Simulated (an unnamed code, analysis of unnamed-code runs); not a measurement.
# O_i (6-fold void) in Na2MoO4 (Fd-3m), charge 0

One charge state (0) of a self-interstitial in Na2MoO4 (Fd-3m), run in a cell of 56 host atoms with 1 O put in.

Method: plane-wave PAW DFT, PBEsol; relaxation and single points of a defect supercell, in the unnamed code.

## Step 1: Set-up

The cell holds 57 atoms: 16 Na, 8 Mo and 33 O. Cell: a = 9.086 Å, b = 9.086 Å, c = 9.086 Å, α = 90.0°, β = 90.0°, γ = 90.0°. It derives from Na2MoO4 (space group Fd-3m). Nearest the centre at fractional (0.397, 0.625, 0.353): O57 at 0.00 Å, O36 at 1.98 Å, O54 at 1.98 Å, Mo20 at 1.99 Å, Mo22 at 1.99 Å, O49 at 2.19 Å, O26 at 2.19 Å, O30 at 2.37 Å.

The host's dielectric constants go in as inputs: 2.94 for the electrons alone, 6.43 with the ions, from a response run on this crystal (DFPT, PBEsol) at that run's own cell.

The cell's shortest repeat is 9.1 Å.

The total moment is held at 2 μB.

## Step 2: Relaxation, PBEsol

Random displacements of about 0.05 Å break the site symmetry at the start, so that the relaxation can reach a distorted minimum if there is one. Forces are taken at the zone centre alone. The moment is locked at 2 μB to get this spin state; other moments, where tried, are runs of their own.

q0_M2.relax_smeared/input.yaml reads:

```yaml
crystal:
  lattice:
    - [9.08595436, 0.0, 0.0]
    - [0.0, 9.08595436, 0.0]
    - [0.0, 0.0, 9.08595436]
  atoms:
    - { symbol: Na, position: [0.125, 0.125, 0.125] }
    - { symbol: Na, position: [0.125, 0.625, 0.625] }
    - { symbol: Na, position: [0.625, 0.125, 0.625] }
    - { symbol: Na, position: [0.625, 0.625, 0.125] }
    - { symbol: Na, position: [0.125, 0.375, 0.375] }
    - { symbol: Na, position: [0.125, 0.875, 0.875] }
    - { symbol: Na, position: [0.625, 0.375, 0.875] }
    - { symbol: Na, position: [0.625, 0.875, 0.375] }
    - { symbol: Na, position: [0.375, 0.375, 0.125] }
    - { symbol: Na, position: [0.375, 0.875, 0.625] }
    - { symbol: Na, position: [0.875, 0.375, 0.625] }
    - { symbol: Na, position: [0.875, 0.875, 0.125] }
    - { symbol: Na, position: [0.375, 0.125, 0.375] }
    - { symbol: Na, position: [0.375, 0.625, 0.875] }
    - { symbol: Na, position: [0.875, 0.125, 0.875] }
    - { symbol: Na, position: [0.875, 0.625, 0.375] }
    - { symbol: Mo, position: [0.0, 0.0, 0.5] }
    - { symbol: Mo, position: [0.0, 0.5, 0.0] }
    - { symbol: Mo, position: [0.5, 0.0, 0.0] }
    - { symbol: Mo, position: [0.5, 0.5, 0.5] }
    - { symbol: Mo, position: [0.25, 0.25, 0.75] }
    - { symbol: Mo, position: [0.25, 0.75, 0.25] }
    - { symbol: Mo, position: [0.75, 0.25, 0.25] }
    - { symbol: Mo, position: [0.75, 0.75, 0.75] }
    - { symbol: O, position: [0.36275191, 0.36275191, 0.86275191] }
    - { symbol: O, position: [0.36275191, 0.86275191, 0.36275191] }
    - { symbol: O, position: [0.86275191, 0.36275191, 0.36275191] }
    - { symbol: O, position: [0.86275191, 0.86275191, 0.86275191] }
    - { symbol: O, position: [0.38724809, 0.11275191, 0.11275191] }
    - { symbol: O, position: [0.38724809, 0.61275191, 0.61275191] }
    - { symbol: O, position: [0.88724809, 0.11275191, 0.61275191] }
    - { symbol: O, position: [0.88724809, 0.61275191, 0.11275191] }
    - { symbol: O, position: [0.11275191, 0.11275191, 0.38724809] }
    - { symbol: O, position: [0.11275191, 0.61275191, 0.88724809] }
    - { symbol: O, position: [0.61275191, 0.11275191, 0.88724809] }
    - { symbol: O, position: [0.61275191, 0.61275191, 0.38724809] }
    - { symbol: O, position: [0.11275191, 0.38724809, 0.11275191] }
    - { symbol: O, position: [0.11275191, 0.88724809, 0.61275191] }
    - { symbol: O, position: [0.61275191, 0.38724809, 0.61275191] }
    - { symbol: O, position: [0.61275191, 0.88724809, 0.11275191] }
    - { symbol: O, position: [0.13724809, 0.13724809, 0.86275191] }
    - { symbol: O, position: [0.13724809, 0.63724809, 0.36275191] }
    - { symbol: O, position: [0.63724809, 0.13724809, 0.36275191] }
    - { symbol: O, position: [0.63724809, 0.63724809, 0.86275191] }
    - { symbol: O, position: [0.13724809, 0.36275191, 0.63724809] }
    - { symbol: O, position: [0.13724809, 0.86275191, 0.13724809] }
    - { symbol: O, position: [0.63724809, 0.36275191, 0.13724809] }
    - { symbol: O, position: [0.63724809, 0.86275191, 0.63724809] }
    - { symbol: O, position: [0.38724809, 0.38724809, 0.38724809] }
    - { symbol: O, position: [0.38724809, 0.88724809, 0.88724809] }
    - { symbol: O, position: [0.88724809, 0.38724809, 0.88724809] }
    - { symbol: O, position: [0.88724809, 0.88724809, 0.38724809] }
    - { symbol: O, position: [0.36275191, 0.13724809, 0.63724809] }
    - { symbol: O, position: [0.36275191, 0.63724809, 0.13724809] }
    - { symbol: O, position: [0.86275191, 0.13724809, 0.13724809] }
    - { symbol: O, position: [0.86275191, 0.63724809, 0.63724809] }
    - { symbol: O, position: [0.397476, 0.625, 0.352524] }
  host:
    repeats: [1, 1, 1]
    atoms:
      - { symbol: Na, position: [0.125, 0.125, 0.125] }
      - { symbol: Na, position: [0.125, 0.625, 0.625] }
      # ... 54 more atoms of the perfect host
basis:
  ecutwfc: 420
  xc_grid: 2
hamiltonian:
  xc: pbesol
  pseudopotentials: { kind: paw, paw: { folder: soft_1 }, xc_functional: pbe }
kpoints:
  mp_grid: { grid: [1, 1, 1] }
magnetization:
  spin_polarized: true
  initial_magnetization: 2
  spin_locking: { lock_magnetization: hard }
scf:
  occupations: { method: fermi_dirac, width: 0.01 }
  max_iter: 80
output:
  forces: true
  charged_corrections:
    epsilon: 2.94
    static_epsilon: 6.43
    defect_position: [0.397476, 0.625, 0.352524]
relax:
  f_tol: 0.01
  max_steps: 80
  random_displacement: { amplitude: 0.05, seed: 7892 }
checkpoint:
  write: "../q0_M2.relax_smeared.run"
  compress: false
  write_wavefunctions: true
  write_every: 100000
```

Command:

```console
dft run input.yaml --threads 4 --pin off --max-ram 11304MiB --backend cpu --events-out ev --progress --plain --runs-dir out
```

Numbers of over 12 decimals in the logs are rounded to 6 here.

The program printed:

```text
[... repeated set-up lines and file paths are left out, and long positions are rounded to six places ...]
Engine: dft, aarch64-unknown-linux-gnu
Pseudopotentials: kind: paw
Pseudopotential: Na, paw, valence charge 9, recommended cutoff 420 eV (normal), soft_1/Na.paw
Pseudopotential: Mo, paw, valence charge 14, recommended cutoff 420 eV (normal), soft_1/Mo.paw
Pseudopotential: O, paw, valence charge 6, recommended cutoff 420 eV (normal), soft_1/O.paw
Functional definition: PBEsol
  exchange = pbesol_x
  correlation = pbesol_c
Crystal: 57 atoms, lattice volume = 750.087 Å³
Basis set: ecut = 420 eV, 14771 PW (Γ), exchange–correlation on 128×128×128 points (8 copies of the dense FFT grid, shifted against one another)
Bands: 285, of which v1, the nominal top of the filled ones, is band 227 counted from 1 (226 counted from 0)
Symmetry: 1 space group operations
k-points: 1
Non-local potential: Na, projectors of the file, l = 0: 3, l = 1: 2, l = 2: 1
Non-local potential: Mo, projectors of the file, l = 0: 3, l = 1: 2, l = 2: 2, l = 3: 1
Non-local potential: O, projectors of the file, l = 0: 2, l = 1: 2, l = 2: 1
PAW form: soft (Blöchl's): semilocal exchange-correlation on the pseudo side does not see the compensation charge
PAW frozen core: Na, regenerated for the run's functional, and the local potential with it (the file was generated under x = pbe(κ = 0.804, μ = 0.219515), c = pbe(β = 0.066725))
PAW frozen core: Mo, regenerated for the run's functional, and the local potential with it (the file was generated under x = pbe(κ = 0.804, μ = 0.219515), c = pbe(β = 0.066725))
PAW frozen core: O, regenerated for the run's functional, and the local potential with it (the file was generated under x = pbe(κ = 0.804, μ = 0.219515), c = pbe(β = 0.066725))
PAW one-centre angular grid: Na, 110 points (default); XC on 64 Gauss nodes
PAW one-centre angular grid: Mo, 590 points (default); XC on 64 Gauss nodes
PAW one-centre angular grid: O, 110 points (default); XC on 64 Gauss nodes
Initial density: superposition of atomic densities (chi_scale 0.1, normalization cell, long waves kept (reshape's long-wave potential 0.31 eV rms))
Starting moments: Σ|m| = 2 μB on 57 of 57 sites
Initial wavefunctions: pseudopotential atomic-orbital guess
Functional: x = pbesol(κ = 0.804, μ = 0.123457), c = pbesol(β = 0.046)
SCF iter   1: F=—  HF=-81297.791046 eV  |F-HF|=—  |Δ(HF+E_count)|=         —  Δρ=5.01e-2 (↑4.52e-2 ↓5.01e-2)  dr2=9.44e1  dr2_m=1.11e0  M=2.000 μB ∫|m|=2.009 μB  β_m=0.30  ethr=3.10e-3  ⟨swp⟩=6.0  Hψ=2022  notcnv=0
preconditioner: auto → Resta (q_TF=auto, 2.509 Å⁻¹)  ε∞=4.6  [insulator: Δε(μ)=0.091 eV  Ē_g=11.621 eV  σ=0.010 eV  W_gap=0.98  n_scr=202 (ndim 8)  ℏωp=21.9 eV  f_vac=0.000  D(μ)=2.10/eV (n_scr^D=6)  ε∞_Penn≈4.6]
spin=Collinear: Resta preconditioning applied to the charge; magnetization (m = ρ↑ − ρ↓) channel mixes plain (no charge-response kernel on spin).
SCF iter   2: F=—  HF=-81305.784325 eV  |F-HF|=—  |Δ(HF+E_count)|=    7.99e0  Δρ=3.30e-2 (↑3.12e-2 ↓3.30e-2)  dr2=4.18e1  dr2_m=1.08e0  M=2.000 μB ∫|m|=2.043 μB  β_m=0.57  ethr=3.10e-3  ⟨swp⟩=3.0  Hψ=1036  notcnv=0  defer=98
SCF iter   3: F=—  HF=-81328.662614 eV  |F-HF|=—  |Δ(HF+E_count)|=    2.29e1  Δρ=9.50e-3 (↑8.57e-3 ↓9.50e-3)  dr2=3.52e0  dr2_m=2.09e-2  M=2.000 μB ∫|m|=2.112 μB  β_m=0.65  ethr=3.10e-3  ⟨swp⟩=3.5  Hψ=1052  notcnv=0  defer=98
SCF iter   4: F=—  HF=-81328.259056 eV  |F-HF|=—  |Δ(HF+E_count)|=   4.04e-1  Δρ=3.57e-3 (↑3.57e-3 ↓3.56e-3)  dr2=4.38e-1  dr2_m=3.43e-3  M=2.000 μB ∫|m|=2.136 μB  β_m=0.76  ethr=7.76e-4  ⟨swp⟩=3.0  Hψ=868  notcnv=0  defer=98
SCF iter   5: F=—  HF=-81328.412179 eV  |F-HF|=—  |Δ(HF+E_count)|=   1.53e-1  Δρ=1.45e-3 (↑1.45e-3 ↓1.41e-3)  dr2=5.45e-2  dr2_m=1.50e-3  M=2.000 μB ∫|m|=2.137 μB  β_m=0.84  ethr=9.65e-5  ⟨swp⟩=6.5  Hψ=1104  notcnv=0  defer=98
SCF iter   6: F=—  HF=-81328.422520 eV  |F-HF|=—  |Δ(HF+E_count)|=         —  Δρ=5.17e-4 (↑4.45e-4 ↓5.17e-4)  dr2=6.64e-3  dr2_m=1.81e-4  M=2.000 μB ∫|m|=2.141 μB  β_m=0.84  ethr=1.20e-5  ⟨swp⟩=6.0  Hψ=877  notcnv=0  defer=98
SCF iter   7: F=—  HF=-81328.423706 eV  |F-HF|=—  |Δ(HF+E_count)|=   1.19e-3  Δρ=1.89e-4 (↑1.89e-4 ↓1.66e-4)  dr2=9.48e-4  dr2_m=1.51e-5  M=2.000 μB ∫|m|=2.143 μB  β_m=0.92  ethr=1.46e-6  ⟨swp⟩=2.0  Hψ=893  notcnv=0  defer=98
SCF iter   8: F=—  HF=-81328.424812 eV  |F-HF|=—  |Δ(HF+E_count)|=   1.11e-3  Δρ=8.68e-5 (↑8.68e-5 ↓8.48e-5)  dr2=1.20e-4  dr2_m=3.31e-6  M=2.000 μB ∫|m|=2.144 μB  β_m=0.85  ethr=2.09e-7  ⟨swp⟩=2.0  Hψ=850  notcnv=0  defer=98
SCF iter   9: F=—  HF=-81328.424865 eV  |F-HF|=—  |Δ(HF+E_count)|=   5.30e-5  Δρ=2.35e-5 (↑1.74e-5 ↓2.35e-5)  dr2=6.92e-6  dr2_m=1.12e-6  M=2.000 μB ∫|m|=2.144 μB  β_m=0.93  ethr=2.65e-8  ⟨swp⟩=2.0  Hψ=836  notcnv=0  defer=98
SCF iter  10: F=—  HF=-81328.424871 eV  |F-HF|=—  |Δ(HF+E_count)|=   5.76e-6  Δρ=7.34e-6 (↑7.34e-6 ↓7.19e-6)  dr2=1.18e-6  dr2_m=7.53e-9  M=2.000 μB ∫|m|=2.144 μB  β_m=0.88  ethr=1.52e-9  ⟨swp⟩=2.0  Hψ=832  notcnv=0  defer=98
SCF iter  11: F=-81328.424871 eV  HF=-81328.424871 eV  |F-HF|=7.00e-8  |Δ(HF+E_count)|=   5.28e-7  Δρ=3.35e-6 (↑2.56e-6 ↓3.35e-6)  dr2=1.99e-7  dr2_m=9.27e-9  M=2.000 μB ∫|m|=2.144 μB  ethr=2.61e-10  ⟨swp⟩=2.0  Hψ=1438  notcnv=0
SCF 1 converged in 11 iterations: F = -81328.424871 eV  dr2 = 1.99e-7
  greatest PAW one-centre occupation: 0.999 electrons in one spin orbital (limit 2), on the Na atom at site 8 (counted from 0), in its partial waves of l = 0
relax step   1: F+E_penalty+E_count = -81328.42487098 eV  Δ(F+E_penalty+E_count) = +0.000e0 eV  max|allowed force component| = 4.380e0 eV/Å  Δτ_max = 0.0000 Å  (11 SCF iters, dr2 threshold 2.50e-6 eV, accepted)
[... the SCF cycles and remarks between the steps are left out from here to the last step ...]
relax step   2: F+E_penalty+E_count = -81330.47488087 eV  Δ(F+E_penalty+E_count) = -2.050e0 eV  max|allowed force component| = 9.649e-1 eV/Å  Δτ_max = 0.1906 Å  (6 SCF iters, dr2 threshold 1.00e-4 eV, accepted)
relax step   3: F+E_penalty+E_count = -81330.74107792 eV  Δ(F+E_penalty+E_count) = -2.662e-1 eV  max|allowed force component| = 5.055e-1 eV/Å  Δτ_max = 0.2000 Å  (7 SCF iters, dr2 threshold 5.82e-5 eV, accepted)
relax step   4: F+E_penalty+E_count = -81330.83820514 eV  Δ(F+E_penalty+E_count) = -9.713e-2 eV  max|allowed force component| = 3.092e-1 eV/Å  Δτ_max = 0.0724 Å  (6 SCF iters, dr2 threshold 1.60e-5 eV, accepted)
relax step   5: F+E_penalty+E_count = -81330.93898799 eV  Δ(F+E_penalty+E_count) = -1.008e-1 eV  max|allowed force component| = 4.624e-1 eV/Å  Δτ_max = 0.2000 Å  (6 SCF iters, dr2 threshold 2.62e-5 eV, accepted)
relax step   6: F+E_penalty+E_count = -81331.04576594 eV  Δ(F+E_penalty+E_count) = -1.068e-1 eV  max|allowed force component| = 6.125e-1 eV/Å  Δτ_max = 0.1949 Å  (6 SCF iters, dr2 threshold 8.00e-5 eV, accepted)
relax step   7: F+E_penalty+E_count = -81331.11392940 eV  Δ(F+E_penalty+E_count) = -6.816e-2 eV  max|allowed force component| = 8.210e-1 eV/Å  Δτ_max = 0.1939 Å  (6 SCF iters, dr2 threshold 1.00e-4 eV, accepted)
relax step   8: F+E_penalty+E_count = -81331.14862273 eV  Δ(F+E_penalty+E_count) = -3.469e-2 eV  max|allowed force component| = 2.779e-1 eV/Å  Δτ_max = 0.0388 Å  (5 SCF iters, dr2 threshold 1.00e-4 eV, accepted)
relax step   9: F+E_penalty+E_count = -81331.14684746 eV  Δ(F+E_penalty+E_count) = +1.775e-3 eV  max|allowed force component| = 5.223e-1 eV/Å  Δτ_max = 0.0746 Å  (7 SCF iters, dr2 threshold 8.84e-6 eV, rejected (line search))
relax step  10: F+E_penalty+E_count = -81331.16430889 eV  Δ(F+E_penalty+E_count) = -1.569e-2 eV  max|allowed force component| = 4.407e-2 eV/Å  Δτ_max = 0.0363 Å  (9 SCF iters, accepted)
relax step  11: F+E_penalty+E_count = -81331.16597101 eV  Δ(F+E_penalty+E_count) = -1.662e-3 eV  max|allowed force component| = 3.903e-2 eV/Å  Δτ_max = 0.0199 Å  (8 SCF iters, dr2 threshold 1.21e-7 eV, accepted)
relax step  12: F+E_penalty+E_count = -81331.16638313 eV  Δ(F+E_penalty+E_count) = -4.121e-4 eV  max|allowed force component| = 2.832e-2 eV/Å  Δτ_max = 0.0060 Å  (7 SCF iters, accepted)
relax step  13: F+E_penalty+E_count = -81331.16721988 eV  Δ(F+E_penalty+E_count) = -8.367e-4 eV  max|allowed force component| = 1.524e-2 eV/Å  Δτ_max = 0.0434 Å  (6 SCF iters, dr2 threshold 4.22e-7 eV, accepted)
relax step  14: F+E_penalty+E_count = -81331.16684907 eV  Δ(F+E_penalty+E_count) = +3.708e-4 eV  max|allowed force component| = 6.958e-2 eV/Å  Δτ_max = 0.0200 Å  (7 SCF iters, rejected (line search))
relax step  15: F+E_penalty+E_count = -81331.16735620 eV  Δ(F+E_penalty+E_count) = -1.363e-4 eV  max|allowed force component| = 1.223e-2 eV/Å  Δτ_max = 0.0099 Å  (7 SCF iters, accepted)
SCF iter   1: F=—  HF=-81331.165235 eV  |F-HF|=—  |Δ(HF+E_count)|=         —  Δρ=4.04e-4 (↑2.30e-4 ↓4.04e-4)  dr2=3.60e-4  dr2_m=5.06e-4  M=2.000 μB ∫|m|=2.259 μB  β_m=0.65  ethr=1.47e-6  ⟨swp⟩=4.5  Hψ=1281  notcnv=0  defer=103
SCF iter   2: F=—  HF=-81331.167342 eV  |F-HF|=—  |Δ(HF+E_count)|=   2.11e-3  Δρ=1.63e-4 (↑1.04e-4 ↓1.63e-4)  dr2=6.52e-5  dr2_m=9.27e-5  M=2.000 μB ∫|m|=2.259 μB  β_m=0.65  ethr=7.93e-8  ⟨swp⟩=2.0  Hψ=919  notcnv=0  defer=103
SCF iter   3: F=—  HF=-81331.167395 eV  |F-HF|=—  |Δ(HF+E_count)|=   5.32e-5  Δρ=1.34e-5 (↑1.34e-5 ↓1.33e-5)  dr2=2.59e-6  dr2_m=3.70e-7  M=2.000 μB ∫|m|=2.259 μB  β_m=0.72  ethr=1.44e-8  ⟨swp⟩=2.0  Hψ=970  notcnv=0  defer=103
SCF iter   4: F=—  HF=-81331.167396 eV  |F-HF|=—  |Δ(HF+E_count)|=   1.17e-6  Δρ=4.80e-6 (↑4.04e-6 ↓4.80e-6)  dr2=3.86e-7  dr2_m=2.62e-8  M=2.000 μB ∫|m|=2.259 μB  β_m=0.76  ethr=5.71e-10  ⟨swp⟩=2.0  Hψ=832  notcnv=0  defer=103
SCF iter   5: F=—  HF=-81331.167397 eV  |F-HF|=—  |Δ(HF+E_count)|=   1.69e-7  Δρ=1.38e-6 (↑1.29e-6 ↓1.38e-6)  dr2=5.21e-8  dr2_m=1.69e-9  M=2.000 μB ∫|m|=2.259 μB  β_m=0.85  ethr=8.50e-11  ⟨swp⟩=2.0  Hψ=832  notcnv=0  defer=103
SCF iter   6: F=-81331.167397 eV  HF=-81331.167397 eV  |F-HF|=1.91e-8  |Δ(HF+E_count)|=   2.99e-8  Δρ=1.05e-6 (↑7.34e-7 ↓1.05e-6)  dr2=2.46e-8  dr2_m=4.62e-10  M=2.000 μB ∫|m|=2.259 μB  ethr=1.15e-11  ⟨swp⟩=2.0  Hψ=1506  notcnv=0
SCF 16 converged in 6 iterations: F = -81331.167397 eV  dr2 = 2.46e-8
relax step  16: F+E_penalty+E_count = -81331.16739654 eV  Δ(F+E_penalty+E_count) = -4.034e-5 eV  max|allowed force component| = 5.165e-3 eV/Å  Δτ_max = 0.0108 Å  (6 SCF iters, accepted)
NSCF: frozen V_eff on 1 k-points
the band table was solved once a step of the walk had ended and its energy, with any forces and stress, was formed, with the checks that follow a solve (2057 applications of the Hamiltonian). They found nothing against the state; [...]
SCF converged after 6 iterations
Stability checked in part: among states of this total moment the steps that led to this state did not find it unstable. No probe was made; neither looks for a lower state of another moment (fixed_total_moment; see scf.lower_state_search)
Magnetization: 2.0000 μB (228.0000 up, 226.0000 down)
Absolute magnetization: 2.2614 μB (∫|ρ↑−ρ↓|, with the PAW one-centre terms)
Spin contamination: 0.0135 ħ² per cell (⟨S²⟩ above its minimum at these occupations)
Per-site moments (μB) at R_I (Å): [(0.000115648, 0.975652), (-5.797975935265189e-6, 0.967243), (0.000338964, 0.982824), [... 54 left out ...]
Free energy (F): -81331.167397 eV
Harris-Foulkes:  -81331.167397 eV  (|F-HF|=1.91e-8)
Internal energy: -81331.167397 eV  (E = F + TS)
E sigma→0 (E₀):  -81331.167397 eV
Fermi energy:    5.344547 (↑ 6.691598, ↓ 5.145214) eV
--- Per-component energies (eV) ---
  E_band       = -5551.436226
  E_kinetic    = 10715.028540
  E_local      = -44172.509051  (includes V_loc(G=0)·N_el)
  E_nonlocal   = 7374.404856
  E_hartree    = 15131.853663
  E_xc         = -4307.200877
  E_vxc        = -5485.207888  (∫ρ·V_xc dr)
  E_paw        = -34926.044686  (= ΣΔE_a)
  E_vpaw       = -4246.886686  (= ΣTr[D̂ρ^β])
  E_aug_tail   = 0.026559  (compensation charges beyond the density's cutoff)
  E_ewald      = -31150.440402
  E_core_change = 3.714002  (= ΣΔE_core)
  E_smearing   = -0.000000  (= −TS)
  E_closure    = -0.000000  (closes the sum)
  Σ components = -81331.167397   (vs F -81331.167397, Δ=0.00e0)
--- Forces (eV/Å), atoms counted from 1 ---
  atom   1  Na    -0.00002878    -0.00034818    -0.00010153
  atom   2  Na    -0.00036715    -0.00024516     0.00029331
  [... 1 atom left out ...]
  atom   4  Na    -0.00023730    -0.00064342     0.00002121
  [... 15 atoms left out ...]
  atom  20  Mo     0.00516374     0.00051916     0.00420209
  [... 1 atom left out ...]
  atom  22  Mo     0.00323569    -0.00222563     0.00281911
  [... 3 atoms left out ...]
  atom  26  O     -0.00137419    -0.00006726    -0.00011136
  [... 3 atoms left out ...]
  atom  30  O      0.00121227    -0.00126545    -0.00072415
  [... 5 atoms left out ...]
  atom  36  O     -0.00338075    -0.00242334     0.00187921
  [... 5 atoms left out ...]
  atom  42  O      0.00014509     0.00086012     0.00039277
  [... 6 atoms left out ...]
  atom  49  O     -0.00022981     0.00039139    -0.00109391
  [... 4 atoms left out ...]
  atom  54  O     -0.00048952     0.00006827     0.00086357
  [... 2 atoms left out ...]
  atom  57  O     -0.00427138     0.00310266    -0.00316852
  max |Σ_I F_I| component: 2.92e-4 eV/Å
--- Band table (eV) ---
  k-point 0 ↑: bands = ["-56.2058", "-56.0947", "-55.9496", "-55.9435", [... 277 left out ...] "14.3495", "14.3566", "14.4250", "14.4478"]
  k-point 0 ↓: bands = ["-56.2215", "-56.1252", "-55.9497", "-55.9430", [... 277 left out ...] "14.3588", "14.3660", "14.4300", "14.4627"]
--- Relaxed structure (16 steps of the walk, 14 accepted, 0 SCFs on fresh bases) ---
  F+E_penalty+E_count = -81331.16739654 eV   max|allowed force component| = 5.165e-3 eV/Å
  atoms:
    - { symbol: Na, position: [0.123581, 0.128128, 0.127739] }
    - { symbol: Na, position: [0.121447, 0.626905, 0.625904] }
    [... 1 atom left out ...]
    - { symbol: Na, position: [0.626066, 0.624274, 0.123596] }
    [... 15 atoms left out ...]
    - { symbol: Mo, position: [0.497069, 0.502976, 0.496909] }
    [... 1 atom left out ...]
    - { symbol: Mo, position: [0.248919, 0.751220, 0.256364] }
    [... 3 atoms left out ...]
    - { symbol: O, position: [0.362336, 0.865965, 0.366013] }
    [... 3 atoms left out ...]
    - { symbol: O, position: [0.384647, 0.615410, 0.607953] }
    [... 5 atoms left out ...]
    - { symbol: O, position: [0.631840, 0.616226, 0.403414] }
    [... 5 atoms left out ...]
    - { symbol: O, position: [0.134143, 0.637745, 0.365935] }
    [... 6 atoms left out ...]
    - { symbol: O, position: [0.383852, 0.368134, 0.403629] }
    [... 4 atoms left out ...]
    - { symbol: O, position: [0.333008, 0.667380, 0.091942] }
    [... 2 atoms left out ...]
    - { symbol: O, position: [0.418910, 0.581098, 0.281798] }
```

Run time: 2.6 min. Hardware: 4 threads of Arm Neoverse V1, shared host; peak memory 1.5 GiB; 10 min of CPU time.

Step by step:

```csv
step,energy less that of the first step (eV),largest force component (eV/Å)
1,0.0000,4.3797
2,-2.0500,0.9649
3,-2.3162,0.5055
4,-2.4133,0.3092
5,-2.5141,0.4624
6,-2.6209,0.6125
7,-2.6891,0.8210
8,-2.7238,0.2778
9,-2.7220,0.5223
10,-2.7394,0.0441
11,-2.7411,0.0390
12,-2.7415,0.0283
13,-2.7423,0.0152
14,-2.7420,0.0696
15,-2.7425,0.0122
16,-2.7425,0.0052
```

Relaxation steps 9, 14 were tried and not accepted.

The atoms that moved most (Å, from the sites as typed, ahead of the random displacement, the mean shift of all atoms taken out):

```
atom      dx      dy      dz  length
 O57   0.197  -0.399  -0.641   0.780
 O54  -0.268   0.274  -0.410   0.561
 O36   0.176   0.032   0.149   0.233
 O49  -0.028  -0.174   0.151   0.232
 O46  -0.056   0.060   0.161   0.180
Na14   0.035  -0.032  -0.160   0.167
 Na6   0.021  -0.017   0.076   0.081
 O39  -0.044   0.049   0.009   0.067
```

The largest force component ends at 0.0052 eV/Å, within the tolerance of 0.01 eV/Å. The energy fell by 2.74 eV, counted from the randomly displaced start.

Neighbours of O57 at the end:

```csv
atom,distance (Å)
O54,2.049
Mo20,2.197
Mo22,2.197
O36,2.251
O49,2.252
Na9,2.400
Na4,2.401
O42,2.747
O26,2.748
```

[end of part 1 of 3]

[Logs are printed without paths, hosts, clocks, repeated set-up lines and the standing remarks that a program may print on its own settings, such as how far it seeks lower states.]

[Hosts, paths, dates, database ids (printed as entryN), source tags and the programs' standing remarks are cut or masked in the printed files.]

[A defect's name tells the site on which it was built; relaxed atoms can leave that site.]

[For some hosts the program warned that the k-mesh of the response run may be too coarse for force constants and the static dielectric constant; such warnings are not shown here.]
